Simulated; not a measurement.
Entries from a set of simulations; values are calculated unless marked as measured.

```xyz
4
Lattice="3.751 -2.196 0.000 3.751 2.196 0.000 0.000 0.000 9.626" Properties=species:S:1:pos:R:3 pbc="T T T" subject="solid I2 (Cmce) as a reference phase" method="plane-wave PAW DFT, PBEsol; relaxation of a reference phase for chemical potentials; PAW set soft_1" program="unnamed code" settings="cutoff 420 eV, 7×7×3 k-mesh, smearing width 0.01 eV, PAW set soft 1" cost="1 run, 83 s in all on 2 threads of Arm Neoverse V2, shared host (the runs of this entry)" volume_per_atom_start_and_end="41.15 and 39.65 Å³" cell_vectors_at_the_end_lengths="4.346, 4.346, 9.626 Å"
I     3.751   -1.435    1.182
I     3.751   -0.762    5.995
I     3.751    1.435    8.444
I     3.751    0.762    3.631
```

[Logs are printed without paths, hosts, clocks, repeated set-up lines and the standing remarks that a program may print on its own settings, such as how far it seeks lower states.]

[Hosts, paths, dates, database ids (printed as entryN), source tags and the programs' standing remarks are cut or masked in the printed files.]
